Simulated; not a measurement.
# Charge state +1 of B_i (4-fold void) in MgB2C2 (Pnnm), part 3 of 3

Aim: the structure, spin and electronic states of B_i (4-fold void) in MgB2C2 (Pnnm) with charge +1. The model is a cell of 80 host atoms with 1 B put in.

Plane-wave PAW DFT, LDA; relaxation and single points of a defect supercell at fixed charge in a uniform background.

So far. Step 3 (Single point on the relaxed structure): Under LDA at one point at (¼, ¼, ¼), the highest filled state is spread over 33 of 81 atoms, and the lowest empty one, 0.88 eV above it, is spread over 22 of 81 atoms.

**5. One more run at this charge**

Level of this step: plane-wave PAW DFT, LDA; relaxation of a defect supercell at fixed charge, one choice changed.

The first relaxation is repeated from another random start, with a change in its input.

qp1.try1/input.yaml reads:

```yaml
crystal:
  lattice:
    - [4.58395364, 7.06414118, 0.0]
    - [-4.58395364, 7.06414118, 0.0]
    - [0.0, 0.0, 2.74535537]
  atoms:
    - { symbol: Mg, position: [0.0, 0.5, 0.5] }
    - { symbol: Mg, position: [0.5, 0.0, 0.5] }
    - { symbol: Mg, position: [0.0, 0.0, 0.0] }
    - { symbol: Mg, position: [0.5, 0.5, 0.0] }
    - { symbol: B, position: [0.30708737, 0.42206067, 0.5] }
    - { symbol: B, position: [0.80708737, 0.92206067, 0.5] }
    - { symbol: B, position: [0.19291263, 0.07793933, 0.5] }
    - { symbol: B, position: [0.69291263, 0.57793933, 0.5] }
    - { symbol: B, position: [0.42206067, 0.80708737, 0.0] }
    - { symbol: B, position: [0.92206067, 0.30708737, 0.0] }
    - { symbol: B, position: [0.07793933, 0.69291263, 0.0] }
    - { symbol: B, position: [0.57793933, 0.19291263, 0.0] }
    - { symbol: C, position: [0.00200226, 0.21848368, 0.5] }
    - { symbol: C, position: [0.50200226, 0.71848368, 0.5] }
    - { symbol: C, position: [0.49799774, 0.28151632, 0.5] }
    - { symbol: C, position: [0.99799774, 0.78151632, 0.5] }
    - { symbol: C, position: [0.21848368, 0.50200226, 0.0] }
    - { symbol: C, position: [0.71848368, 0.00200226, 0.0] }
    - { symbol: C, position: [0.28151632, 0.99799774, 0.0] }
    - { symbol: C, position: [0.78151632, 0.49799774, 0.0] }
  supercell: [1, 1, 4]
  defects: [{ interstitial: { symbol: B, position: [0.25, 0.75, 0.647256] } }]
total_charge: 1
basis:
  ecutwfc: 420
  xc_grid: 2
hamiltonian:
  xc: lda
kpoints:
  mp_grid: { grid: [1, 1, 1], shift: [0.25, 0.25, 0.25] }
scf:
  occupations: { method: fermi_dirac, width: 0.3 }
  max_iter: 80
output:
  forces: true
  charged_corrections:
    epsilon: [10.44, 6.47, 9.4]
    static_epsilon: [15.65, 10.18, 13.2]
    defect_position: [0.25, 0.75, 0.647256]
relax:
  f_tol: 0.02
  max_steps: 40
  random_displacement: { amplitude: 0.08, seed: 6206 }
```

Launch:

```sh
$ dft run input.yaml --threads 4 --pin off --max-ram 6594MiB --backend cpu --events-out ev --progress --plain --runs-dir out
```

Numbers of over 12 decimals in the logs are rounded to 6 here.

Log:

```text
[...]
Crystal: 81 atoms, lattice volume = 711.194 Å³
Basis set: ecut = 420 eV, 13849 PW (Γ), exchange–correlation on 120×120×150 points (8 copies of the dense FFT grid, shifted against one another)
Bands: 292, of which v1, the nominal top of the filled ones, is band 193 counted from 1 (192 counted from 0)
Symmetry: 1 space group operations
k-points: 1
[...]
SCF iter   1: F=—  HF=-43155.769061 eV  |F-HF|=—  |Δ(HF+E_count)|=         —  Δρ=8.20e-3  dr2=4.71e-1  ethr=1.77e-3  ⟨swp⟩=6.0  Hψ=1271  notcnv=0  defer=10
[...]
SCF iter   7: F=-43155.593132 eV  HF=-43155.593140 eV  |F-HF|=8.44e-6  |Δ(HF+E_count)|=   9.30e-6  Δρ=1.52e-5  dr2=9.85e-6  ethr=2.59e-9  ⟨swp⟩=3.0  Hψ=939  notcnv=0
SCF 1 converged in 7 iterations: F = -43155.593132 eV  dr2 = 9.85e-6
[...]
relax step   1: F+E_penalty+E_count = -43155.59313169 eV  Δ(F+E_penalty+E_count) = +0.000e0 eV  max|allowed force component| = 4.129e0 eV/Å  Δτ_max = 0.0000 Å  (7 SCF iters, dr2 threshold 1.00e-5 eV, accepted)
[...]
relax step   2: F+E_penalty+E_count = -43160.18546935 eV  Δ(F+E_penalty+E_count) = -4.592e0 eV  max|allowed force component| = 2.004e0 eV/Å  Δτ_max = 0.1245 Å  (7 SCF iters, dr2 threshold 1.00e-4 eV, accepted)
[...]
relax step   5: F+E_penalty+E_count = -43162.79990434 eV  Δ(F+E_penalty+E_count) = -6.610e-2 eV  max|allowed force component| = 8.257e-1 eV/Å  Δτ_max = 0.1215 Å  (6 SCF iters, dr2 threshold 6.72e-5 eV, accepted)
[...]
atom  54  C     -0.00363703    -0.00168996    -0.00028148
  [... 1 atom left out ...]
  atom  56  C     -0.00198236     0.00071047    -0.00256837
  [... 7 atoms left out ...]
  atom  64  Mg    -0.00196875    -0.00052576    -0.00066918
  [... 4 atoms left out ...]
  atom  69  B      0.01026664     0.00825785    -0.00060033
  [... 1 atom left out ...]
  atom  71  B      0.01080553     0.00800472    -0.00137492
  [... 5 atoms left out ...]
  atom  77  C     -0.00045486    -0.00362768    -0.00372125
  [... 1 atom left out ...]
  atom  79  C     -0.00112609    -0.00568836     0.00150489
  [... 1 atom left out ...]
  atom  81  B     -0.00771652     0.00153194     0.00136816
  max |Σ_I F_I| component: 8.11e-6 eV/Å
[...]
--- Band table (eV) ---
[...]
--- Relaxed structure (11 steps of the walk, 9 accepted, 0 SCFs on fresh bases) ---
  F+E_penalty+E_count = -43162.87258565 eV   max|allowed force component| = 1.081e-2 eV/Å
  atoms:
    - { symbol: Mg, position: [-0.002233, 0.502165, 0.124340] }
    - { symbol: Mg, position: [0.502269, -0.004454, 0.124252] }
    [... 46 atoms left out ...]
    - { symbol: B, position: [0.401790, 0.813554, 0.494255] }
    [... 1 atom left out ...]
    - { symbol: B, position: [0.098290, 0.684957, 0.494288] }
    [... 2 atoms left out ...]
    - { symbol: C, position: [0.451715, 0.712682, 0.621677] }
    [... 1 atom left out ...]
    - { symbol: C, position: [1.048148, 0.786519, 0.621546] }
    [... 7 atoms left out ...]
    - { symbol: Mg, position: [0.503853, 0.482675, 0.753895] }
    [... 4 atoms left out ...]
    - { symbol: B, position: [0.386113, 0.809598, 0.756791] }
    [... 1 atom left out ...]
    - { symbol: B, position: [0.114785, 0.688259, 0.756654] }
    [... 5 atoms left out ...]
    - { symbol: C, position: [0.223626, 0.482609, 0.750137] }
    [... 1 atom left out ...]
    - { symbol: C, position: [0.275822, 1.014561, 0.749767] }
    [... 1 atom left out ...]
    - { symbol: B, position: [0.248916, 0.751407, 0.663550] }
[key lines of the parts left out:]
SCF converged after 6 iterations
Free energy (F): -43162.872586 eV
Fermi energy:    8.973165 eV
```

Wall time 2.1 min (4 threads of Arm Neoverse V1, shared host); peak memory 1.3 GiB.

The run converged with other settings, drawn as a test and not checked for convergence; the results below rest on the first set.

What was changed: wide smearing.

Its energy stands 0.154 eV below that of the sound run, in free energy, which holds the smearing's entropy term.

From the caveats of place-levels on the LDA run of this state at one point at (¼, ¼, ¼), each cut to its opening words:

- charge +1: how wide its charge is, is not read beside other atoms or cores, and a band state would take no correction
- charge +1: its alignment with the host at atomic sites is doubtful: the mean over the far sites moves by -0.0640 eV from their farther parts to their nearer, more than [...]

**6. Summary of results**

```
charge                                                                 : +1
total moment                                                           : none, the run has no spin polarisation
energy gained in the first finished relaxation of this state as set up : 8.08 eV, from the start as set up
largest displacement from the places given at the start                : 0.90 Å
neighbours of B81                                                      : C 1.63, C 1.64, B 1.72, B 1.77, B 2.26, Mg 2.31 Å
correction by place-levels, image charge and alignment (LDA)           : 0.32 eV
highest filled state at the first k-point                              : spread over 33 of 81 atoms
lowest empty state at the first k-point                                : 0.88 eV above it, spread over 22 of 81 atoms
```

In words: At charge +1 the cell relaxes by 8.08 eV from its start (a figure that depends in part on that start) in its first finished relaxation; after the last one (LDA) atoms stand up to 0.90 Å from the places given at the start; at the first k-point the highest filled state is spread over 33 of 81 atoms and the lowest empty one lies 0.88 eV above it. place-levels (LDA) holds charge +1 at 0 μB, and puts (+2/+1) at -0.37 eV (with band filling) (no change of the lowest state) and (+1/0) at 0.65 eV above the valence top, with a gap of 1.18 eV. The energy fell by 8.078 eV from the randomly displaced start; against the sites as typed, B81 ends farthest off, by 0.90 Å, once the mean shift is taken out. B81 ends 0.89 Å from where it was put, so the defect's name tells the start alone. Filled and empty levels lie under 1 eV apart, and no spin-polarised run was made, so a triplet could lie lower. Limits: one k-point off the zone centre stands for the whole zone; the images are only 8.4 Å apart; LDA makes the gap too small and tends to spread out bound carriers.

[Logs are printed without paths, hosts, clocks, repeated set-up lines and the standing remarks that a program may print on its own settings, such as how far it seeks lower states.]

[Hosts, paths, dates, database ids (printed as entryN), source tags and the programs' standing remarks are cut or masked in the printed files.]

[A defect's name tells the site on which it was built; relaxed atoms can leave that site.]

[For some hosts the program warned that the k-mesh of the response run may be too coarse for force constants and the static dielectric constant; such warnings are not shown here.]
